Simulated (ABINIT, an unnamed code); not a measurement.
## Tl (Thallium): heat capacity C_V against temperature, fitted and tested on a withheld row

System: Tl (Thallium), 2 Tl in the cell, space group P6_3/mmc. Cell as run: a = 3.460, b = 3.460, c = 5.515 Å, angles 90.0, 90.0, 120.0°, 2 atoms.

Method: DFT PBEsol, scalar-relativistic, plane waves, PseudoDojo norm-conserving pseudopotentials (ABINIT 10.8.3). Settings shared by all rows: cutoff 27 Ha, 9×9×6 k-mesh, nonlocal form Legendre, Gaussian occupations, smearing width 0.01 Ha, 3×3×2 q-mesh, DOS mesh 15×15×8. These are harmonic frequencies at zero temperature: anharmonic shifts and linewidths and thermal expansion are left out. Spin-orbit coupling is left out, which can matter for the heavy elements here. Electron-phonon sums were run after this but are left out, since no second program bore their λ out within 30 %; a λ that a log prints is not taken as a result. The cutoff lies under the value recommended for these files.

Harmonic thermodynamic functions per atom, summed over the density of states scaled to three modes an atom; melting is ignored.

Computed values, one withheld:

| temperature (K) | heat capacity C_V (J/mol-atom/K) |
| --- | --- |
| 0 | 0.00 |
| 50 | 21.07 |
| 100 | 23.86 |
| 200 | 24.66 |
| 300 | ? |
| 400 | 24.87 |
| 500 | 24.90 |
| 600 | 24.91 |
| 700 | 24.92 |
| 800 | 24.93 |
| 900 | 24.93 |
| 1000 | 24.93 |

**Question.** Choose a law, fit it, and give the withheld heat capacity C_V (temperature = 300 K).

**Law.** At high temperature the harmonic heat capacity approaches 3R as C_V = 3R (1 − Θ²/20T² + b/T⁴), a parabola in 1/T², with Θ the second-moment Debye temperature. Only rows above 0.85 × 3R are used. In symbols, C_V = c0 + c1 w + c2 w², w = 10⁴/T², with heat capacity C_V in J/mol-atom/K.

**Fit.** Least squares on 9 rows gives c0 = 24.9439, c1 = -1.1547 and c2 = 0.070729.

| temperature (K) | w | computed | fit | computed − fit |
| --- | --- | --- | --- | --- |
| 100 | 1 | 23.86 | 23.860 | 0.000 |
| 200 | 0.25 | 24.66 | 24.660 | 0.000 |
| 400 | 0.0625 | 24.87 | 24.872 | -0.002 |
| 500 | 0.04 | 24.90 | 24.898 | 0.002 |
| 600 | 0.027778 | 24.91 | 24.912 | -0.002 |
| 700 | 0.020408 | 24.92 | 24.920 | 0.000 |
| 800 | 0.015625 | 24.93 | 24.926 | 0.004 |
| 900 | 0.012346 | 24.93 | 24.930 | 0.000 |
| 1000 | 0.01 | 24.93 | 24.932 | -0.002 |

The intercept, 24.94, stands against 3R = 24.94 J/(mol K). From the linear term, Θ = √(−20 × 10⁴ c1 / c0) = 96.2 K.

**Prediction.** At temperature = 300 K, w = 0.11111, so the law predicts 24.816 J/mol-atom/K. The computed value is 24.82 J/mol-atom/K, within one unit of its last digit of the prediction. The row lies between fitted rows, so this is an interpolation. The miss is of the size of the rounding of the printed values.

Measured cost of this study's runs, whether or not they are used above (ABINIT, PBEsol, Tl, 2 atoms, k-mesh 9×9×6, cutoff 27 Ha), on shared hosts:

| run | q-mesh | hardware | wall time |
| --- | --- | --- | --- |
| single point | – | 16 MPI ranks of Arm Neoverse V2 | 6.8 s |
| phonons by linear response | 3×3×2 | 16 MPI ranks of Arm Neoverse V2 | 7 min |
| phonon density of states | 3×3×2 | 1 thread of Arm Neoverse V2 | 0.56 s |

Each time is that of one step. Some steps read the files of earlier runs, which need not all be listed here.

[Hosts, paths, dates, database ids (printed as entryN), source tags and the programs' standing remarks are cut or masked in the printed files.]
